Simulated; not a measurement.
# N_i (6-fold void) (−2) in a 72-atom cell of AlN (P6_3mc), part 2 of 2

How does the lattice of AlN (P6_3mc) respond to N_i (6-fold void) at charge −2, and which states lie at the filling edge? The model is a cell of 72 host atoms with 1 N put in.

Plane-wave PAW DFT, r2SCAN and PBEsol; relaxation and single points of a defect supercell at fixed charge in a uniform background.

So far: The structure; Relaxing the atoms, r2SCAN.

### 3. Single point

Level of this step: plane-wave PAW DFT, r2SCAN; single point of a charged defect supercell on the structure relaxed with r2SCAN; PAW set soft_1.

The relaxed structure is kept and the sampling changed to a 2×2×2 shifted mesh. This run also reports how far each state near the gap is spread, and the spin density at the nuclei.

The sampling is now a 2×2×2 shifted mesh.

qm2_M1.point/input.yaml

```yaml
crystal:
  checkpoint: "../qm2_M1.relax.run"
  host: checkpoint
total_charge: -2
basis:
  ecutwfc: 500
  xc_grid: 2
hamiltonian:
  xc: r2scan
  pseudopotentials: { kind: paw, paw: { folder: soft_1 } }
kpoints:
  mp_grid: { grid: [2, 2, 2], shift: [0.5, 0.5, 0.5] }
magnetization:
  spin_polarized: true
  initial_magnetization: 1
  spin_locking: { lock_magnetization: hard }
scf:
  occupations: { method: fermi_dirac, width: 0.01 }
  max_iter: 80
output:
  forces: true
  eigenvalues: true
  charged_corrections:
    epsilon: [4.49, 4.49, 4.72]
    static_epsilon: [8.15, 8.15, 9.65]
    defect_position: [0.768304, 0.717485, 0.095]
  eigenstates: { localisation: true }
  populations: true
  efg: {}
checkpoint:
  read: "../qm2_M1.relax.run"
  write: "../qm2_M1.point.run"
  compress: false
  write_wavefunctions: false
  write_every: 100000
```

Launch:

```
$ dft run input.yaml --threads 4 --pin off --max-ram 15073MiB --backend cpu --events-out ev --progress --plain --runs-dir out
```

Numbers of over 12 decimals in the logs are rounded to 6 here.

The program printed:

```text
[...]
crystal.checkpoint: the structure is that of <dir>, a `relax` run, at its step 11: its result, under r2scan at a charge of -2 e; 73 atoms read, 0 with a starting moment; crystal.structure_sha256 for this input is
[...]
Crystal: 73 atoms, lattice volume = 748.907 Å³
Basis set: ecut = 500 eV, 18913 PW (Γ), exchange–correlation on 144×144×150 points (8 copies of the dense FFT grid, shifted against one another)
Bands: 221, of which v1, the nominal top of the filled ones, is band 148 counted from 1 (147 counted from 0)
Symmetry: 1 space group operations
[...]
k-points: 4 of 8 (time reversal used)
[...]
Stability of the state it starts from, as read at its close in the collinear treatment: not read, because the mixer in use, unlike msr1, does not test its closes by its own steps (another_mixer); its run was given moments
Starting moments: Σ|m| = 1 μB on 73 of 73 sites; this step starts from the density that it was given
[...]
SCF iter   9: F=-33784.372506 eV  HF=-33784.372506 eV  |F-HF|=1.88e-9  |Δ(HF+E_count)|=   1.06e-8  Δρ=7.01e-7 (↑6.95e-7 ↓7.01e-7)  dr2=1.03e-8  dr2_τ=1.14e-10  dr2_m=1.84e-10  M=1.000 μB ∫|m|=1.163 μB  ethr=1.34e-11  ⟨swp⟩=3.1  Hψ=3998  notcnv=0
SCF 1 converged in 9 iterations: F = -33784.372506 eV  dr2 = 1.03e-8
[...]
this state was not tested for a lower state beside it, because the mixer in use, unlike msr1, does not test its closes by its own steps (another_mixer; see scf.mixing.algorithm and scf.lower_state_search)
SCF converged after 9 iterations
Magnetization: 1.0000 μB (148.0000 up, 147.0000 down)
Absolute magnetization: 1.1660 μB (∫|ρ↑−ρ↓|, with the PAW one-centre terms)
[...]
Per-site moments (μB) at R_I (Å): [(-1.603421337785091e-5, 0.773653), (2.8413480054199e-5, 0.767785), (0.000429808, 0.779420), [... 70 left out ...]
Free energy (F): -33784.372506 eV
[...]
Internal energy: -33784.372506 eV  (E = F + TS)
E sigma→0 (E₀):  -33784.372506 eV
Fermi energy:    9.707001 (↑ 10.627227, ↓ 9.706154) eV
[...]
--- Forces (eV/Å), atoms counted from 1 ---
  atom   1  Al     0.02308879    -0.01012564    -0.02387420
  atom   2  Al    -0.03145641     0.01678990    -0.02383352
  [... 30 atoms left out ...]
  atom  33  Al     0.03429153    -0.03296925    -0.00468627
  [... 4 atoms left out ...]
  atom  38  Al    -0.02873549    -0.00545148    -0.02272247
  [... 2 atoms left out ...]
  atom  41  Al     0.04302742    -0.00178889    -0.02459499
  [... 18 atoms left out ...]
  atom  60  N     -0.03922932     0.00372465     0.04338917
  [... 1 atom left out ...]
  atom  62  Al    -0.02185078     0.00041703    -0.01821931
  [... 2 atoms left out ...]
  atom  65  Al     0.02964654     0.00343880     0.00130210
  [... 2 atoms left out ...]
  atom  68  N     -0.06170686     0.03943983     0.03289277
  [... 1 atom left out ...]
  atom  70  Al    -0.03727709     0.04099979    -0.00804151
  atom  71  N      0.00051734    -0.01883487     0.04647300
  [... 1 atom left out ...]
  atom  73  N      0.07139227    -0.02801623    -0.03049525
  max |Σ_I F_I| component: 3.88e-2 eV/Å
--- PAW observables at the nuclei: V_zz in 10²¹ V/m², potentials from the cell's mean, atoms counted from 1 ---
  [... 64 lines on atoms farther from the defect left out ...]
  atom  33  Al V_zz =    -1.779724   η = 0.5767   by run symmetry: allowed
            electrostatic potential = -1230.987201 V   contact ρ = 10108.271914 e/Å³   contact ρ_s (e/Å³): all electrons -0.018406, valence -0.016339
  [... 8 lines on atoms farther from the defect left out ...]
  atom  38  Al V_zz =    +1.019221   η = 0.0513   by run symmetry: allowed
[...]
atom  41  Al V_zz =    -1.711437   η = 0.6572   by run symmetry: allowed
[...]
atom  60  N  V_zz =    -3.167263   η = 0.2839   by run symmetry: allowed
[...]
atom  62  Al V_zz =    -4.666934   η = 0.2415   by run symmetry: allowed
[...]
atom  65  Al V_zz =    -2.428350   η = 0.9832   by run symmetry: allowed
[...]
atom  68  N  V_zz =    -3.144217   η = 0.2985   by run symmetry: allowed
[...]
atom  70  Al V_zz =    -4.730350   η = 0.2405   by run symmetry: allowed
[...]
atom  71  N  V_zz =    -0.839401   η = 0.0791   by run symmetry: allowed
[...]
atom  73  N  V_zz =    +9.693529   η = 0.3713   by run symmetry: allowed
[...]
F Makov-Payne    = n/a  (the rows are of the electrons' constant alone; dft place-levels tells what screens the charge)
[...]
--- Band table (eV; the first three rows and the last of 8) ---
[...]
[... further k-points left out ...]
--- Löwdin populations: 73 sites ---
  site symbol       q [e]    m [muB]
     0     Al      1.8796    -0.0000
     1     Al      1.8766     0.0001
  [... 30 atoms left out ...]
    32     Al      1.8757    -0.0069
  [... 4 atoms left out ...]
    37     Al      1.8829    -0.0104
  [... 2 atoms left out ...]
    40     Al      1.8756    -0.0070
  [... 18 atoms left out ...]
    59      N      6.0790     0.0226
  [... 1 atom left out ...]
    61     Al      1.8860    -0.0142
  [... 2 atoms left out ...]
    64     Al      1.8938    -0.0069
  [... 2 atoms left out ...]
    67      N      6.0782     0.0238
  [... 1 atom left out ...]
    69     Al      1.8856    -0.0143
    70      N      6.0018     0.2091
  [... 1 atom left out ...]
    72      N      5.9190     0.6736
  spilling = 0.008773 (of n_electrons = 295.000000)
```

Elapsed: 3.2 min, on 4 threads of Arm Neoverse V1, shared host; peak memory 4.6 GiB; 12 min of CPU time.

The column dr2 measures how far the density is from self-consistency, as an energy; F and HF (Harris–Foulkes) agree once it is small.

Under r2SCAN at a 2×2×2 shifted mesh the largest force component on this structure is 0.07 eV/Å.

From eigenstates.tsv, first k-point; energies on the run's zero. The participation number counts the atoms that a state is spread over, of 73; bands count from 0.

```
spin  band  energy (eV)  occupation  participation  largest share on  share
down   141        6.707        1.00           26.5               N36   0.09
down   142        6.809        1.00           31.0               N60   0.10
down   143        6.869        1.00           18.3               N71   0.15
down   144        7.048        1.00           14.4               N68   0.15
down   145        8.625        1.00            5.7               N73   0.38
down   146        8.770        1.00            5.0               N73   0.40
down   147       10.710        0.00            3.5               N73   0.50
down   148       12.919        0.00           64.7              Al57   0.03
down   149       12.964        0.00           61.6              Al49   0.04
down   150       13.022        0.00           62.6               Al5   0.03
down   151       13.184        0.00           64.6              Al17   0.03
  up   142        6.786        1.00           33.0               N60   0.09
  up   143        6.834        1.00           21.4               N71   0.10
  up   144        7.033        1.00           14.1               N67   0.16
  up   145        8.388        1.00            6.0               N73   0.36
  up   146        8.542        1.00            5.2               N73   0.39
  up   147        8.756        1.00            4.2               N73   0.43
  up   148       12.909        0.00           65.8              Al57   0.03
  up   149       12.959        0.00           60.6              Al49   0.04
  up   150       13.014        0.00           62.8               Al5   0.03
  up   151       13.178        0.00           65.0              Al17   0.03
  up   152       13.271        0.00           65.2              Al53   0.03
```

Under r2SCAN at the first k-point of a 2×2×2 shifted mesh, the highest filled state is spin down, spread over 5 of 73 atoms, and the lowest empty one, 1.94 eV above it, is spin down, spread over 4 of 73 atoms.

Löwdin populations of the atoms near the centre, and their excess over far atoms of the same element, which can also hold differences between inequivalent host sites (the log counts sites from 0):

```
atom  distance from the centre (Å)  electrons  excess
 N73                          0.57      5.919  -0.163
Al65                          1.57      1.894   0.016
Al62                          1.79      1.886   0.008
Al70                          1.79      1.886   0.007
 N71                          2.02      6.002  -0.080
 N60                          2.13      6.079  -0.003
 N68                          2.13      6.078  -0.004
Al38                          2.50      1.883   0.005
```

The largest moments in the atoms' spheres: N73 0.47, N71 0.16, N36 0.07, N68 0.02, N60 0.02, N24 0.01 μB.

Contact couplings A = (2/3) μ0 ge μB gN μN ρs / (2S h), for each element's most abundant magnetic isotope:

```
atom  isotope  distance from the centre (Å)  contact spin density (e/Å³)  A (MHz)
 N71      14N                          2.02                         1.05     50.3
 Al9     27Al                          4.65                        0.251     43.3
 N36      14N                          2.83                        0.555     26.6
 N73      14N                          0.57                        0.543     26.0
Al70     27Al                          1.79                      -0.0906    -15.6
Al62     27Al                          1.79                      -0.0882    -15.2
Al65     27Al                          1.57                      -0.0871    -15.0
Al38     27Al                          2.50                      -0.0760    -13.1
Al49     27Al                          3.74                       0.0671     11.6
Al57     27Al                          3.74                       0.0625     10.8
```

### 4. Levels and charges at this geometry, PBEsol

PBEsol on the same structure is run to see how far the result rests on the functional, though not on the errors that semilocal functionals share; the sampling changes too, to one point at (¼, ¼, ¼), so differences hold both changes. This run also reports how far each state near the gap is spread, and the spin density at the nuclei.

The sampling is now one point at (¼, ¼, ¼).

qm2_M1.pbesol/input.yaml

```yaml
crystal:
  checkpoint: "../qm2_M1.relax.run"
  host: checkpoint
total_charge: -2
basis:
  ecutwfc: 420
  xc_grid: 2
hamiltonian:
  xc: pbesol
  pseudopotentials: { kind: paw, paw: { folder: soft_1 }, xc_functional: pbe }
kpoints:
  mp_grid: { grid: [1, 1, 1], shift: [0.25, 0.25, 0.25] }
magnetization:
  spin_polarized: true
  initial_magnetization: 1
  spin_locking: { lock_magnetization: hard }
scf:
  occupations: { method: fermi_dirac, width: 0.01 }
  max_iter: 80
output:
  forces: true
  eigenvalues: true
  charged_corrections:
    epsilon: [4.49, 4.49, 4.72]
    static_epsilon: [8.15, 8.15, 9.65]
    defect_position: [0.768304, 0.717485, 0.095]
  eigenstates: { localisation: true }
  populations: true
  efg: {}
checkpoint:
  write: "../qm2_M1.pbesol.run"
  compress: false
  write_wavefunctions: false
  write_every: 100000
```

The program printed:

```text
[...]
Crystal: 73 atoms, lattice volume = 748.907 Å³
Basis set: ecut = 420 eV, 14685 PW (Γ), exchange–correlation on 128×128×144 points (8 copies of the dense FFT grid, shifted against one another)
Bands: 221, of which v1, the nominal top of the filled ones, is band 148 counted from 1 (147 counted from 0)
Symmetry: 1 space group operations
[...]
k-points: 1
[...]
Starting moments: Σ|m| = 1 μB on 2 of 73 sites
[...]
SCF iter   1: F=—  HF=-33013.471935 eV  |F-HF|=—  |Δ(HF+E_count)|=         —  Δρ=6.29e-2 (↑6.26e-2 ↓6.29e-2)  dr2=1.44e2  dr2_m=1.98e-1  M=1.000 μB ∫|m|=1.062 μB  β_m=0.30  ethr=3.10e-3  ⟨swp⟩=6.0  Hψ=1721  notcnv=0  defer=91
[...]
atom  71  N  V_zz =    -0.976822   η = 0.5899   by run symmetry: allowed
[...]
atom  73  N  V_zz =    +8.791315   η = 0.3894   by run symmetry: allowed
[...]
--- Band table (eV) ---
[...]
--- Löwdin populations: 73 sites ---
  site symbol       q [e]    m [muB]
     0     Al      1.9612    -0.0003
     1     Al      1.9563    -0.0001
  [... 30 atoms left out ...]
    32     Al      1.9550    -0.0041
  [... 4 atoms left out ...]
    37     Al      1.9652    -0.0072
  [... 2 atoms left out ...]
    40     Al      1.9556    -0.0045
  [... 18 atoms left out ...]
    59      N      6.0037     0.0231
  [... 1 atom left out ...]
    61     Al      1.9663    -0.0090
  [... 2 atoms left out ...]
    64     Al      1.9771    -0.0045
  [... 2 atoms left out ...]
    67      N      6.0015     0.0313
  [... 1 atom left out ...]
    69     Al      1.9665    -0.0097
    70      N      5.9234     0.2153
  [... 1 atom left out ...]
    72      N      5.8802     0.6134
  spilling = 0.008163 (of n_electrons = 295.000000)
[key lines of the parts left out:]
SCF converged after 11 iterations
Magnetization: 1.0000 μB (148.0000 up, 147.0000 down)
Free energy (F): -32968.741583 eV
Fermi energy:    9.542747 (↑ 10.649953, ↓ 9.465187) eV
```

The job ended after 38 s (4 threads; peak memory 1.9 GiB).

Under PBEsol at one point at (¼, ¼, ¼) the largest force component on this structure is 0.20 eV/Å, so it isn't at rest in these settings.

Under PBEsol at one point at (¼, ¼, ¼), the highest filled state is spin up, spread over 4 of 73 atoms, and the lowest empty one, 1.06 eV above it, is spin down, spread over 4 of 73 atoms.

The largest moments in the atoms' spheres: N73 0.43, N71 0.16, N36 0.07, N68 0.02, N60 0.02, N24 0.01 μB.

Contact couplings A = (2/3) μ0 ge μB gN μN ρs / (2S h), for each element's most abundant magnetic isotope:

```
atom  isotope  distance from the centre (Å)  contact spin density (e/Å³)  A (MHz)
 N71      14N                          2.02                        0.853     40.9
 Al9     27Al                          4.65                        0.199     34.5
 N36      14N                          2.83                        0.458     21.9
Al70     27Al                          1.79                      -0.0774    -13.4
Al62     27Al                          1.79                      -0.0750    -13.0
```

From the caveats of place-levels on the r2SCAN run of this state at a 2×2×2 shifted mesh, each cut to its opening words:

- charge −2 (1 μB): it parts from the run at its places by a charge that spreads by about 1.4 Å along one vector (1.4 Å or more is wide), by its potential at epsilon [4.49, 4.49, [...]
- charge −2 (1 μB): its displacements don't fall off away from the defect: farther atoms stand 0.038 Å off the host's places
- charge −2 (1 μB): flagged: stability check not made

### 5. Results

- charge: −2
- total moment: 1.00 μB, locked in the input
- energy gained in the first finished relaxation of this state as set up: 9.04 eV, from the start as set up
- largest displacement from the places given at the start (r2SCAN): 0.57 Å
- neighbours of N73 (r2SCAN): Al 1.80, Al 1.80, Al 1.93, Al 2.04, N 2.23, N 2.32, N 2.32 Å
- highest filled state at the first k-point (r2SCAN, 2×2×2 shifted mesh): spin down, spread over 5 of 73 atoms
- lowest empty state at the first k-point (r2SCAN, 2×2×2 shifted mesh): 1.94 eV above it, spin down, spread over 4 of 73 atoms
- largest moment in an atom's sphere (r2SCAN, 2×2×2 shifted mesh): 0.47 μB on N73
- largest contact hyperfine coupling (r2SCAN, 2×2×2 shifted mesh): 50 MHz (14N, N71)
- highest filled state at the first k-point (PBEsol, one point at (¼, ¼, ¼)): spin up, spread over 4 of 73 atoms
- lowest empty state at the first k-point (PBEsol, one point at (¼, ¼, ¼)): 1.06 eV above it, spin down, spread over 4 of 73 atoms
- largest moment in an atom's sphere (PBEsol, one point at (¼, ¼, ¼)): 0.43 μB on N73

At charge −2 the cell relaxes by 9.04 eV from its start (a figure that depends in part on that start) in its first finished relaxation; after the last one (r2SCAN) atoms stand up to 0.57 Å from the places given at the start; at the first k-point (r2SCAN, 2×2×2 shifted mesh) the highest filled state is spread over 5 of 73 atoms and the lowest empty one lies 1.94 eV above it. place-levels (r2SCAN) holds charge −2 at 1 μB, and puts (−1/−2) at 5.79 eV (no change of the lowest state) and (−2/−3) at 3.58 eV (no change of the lowest state) above the valence top, with a gap of 4.88 eV. The energy fell by 9.037 eV from the randomly displaced start; against the sites as typed, N73 ends farthest off, by 0.57 Å, once the mean shift is taken out. Against a neutral run at the same places, place-levels reads the difference in charge as wide (1.44 Å where it is widest against the cell, wide from 1.40 Å); the carrier so read can be that of either run. What this leaves open (r2SCAN results): r2SCAN makes the gap too small and tends to spread out bound carriers.

[Logs are printed without paths, hosts, clocks, repeated set-up lines and the standing remarks that a program may print on its own settings, such as how far it seeks lower states.]

[Hosts, paths, dates, database ids (printed as entryN), source tags and the programs' standing remarks are cut or masked in the printed files.]

[A defect's name tells the site on which it was built; relaxed atoms can leave that site.]

[For some hosts the program warned that the k-mesh of the response run may be too coarse for force constants and the static dielectric constant; such warnings are not shown here.]
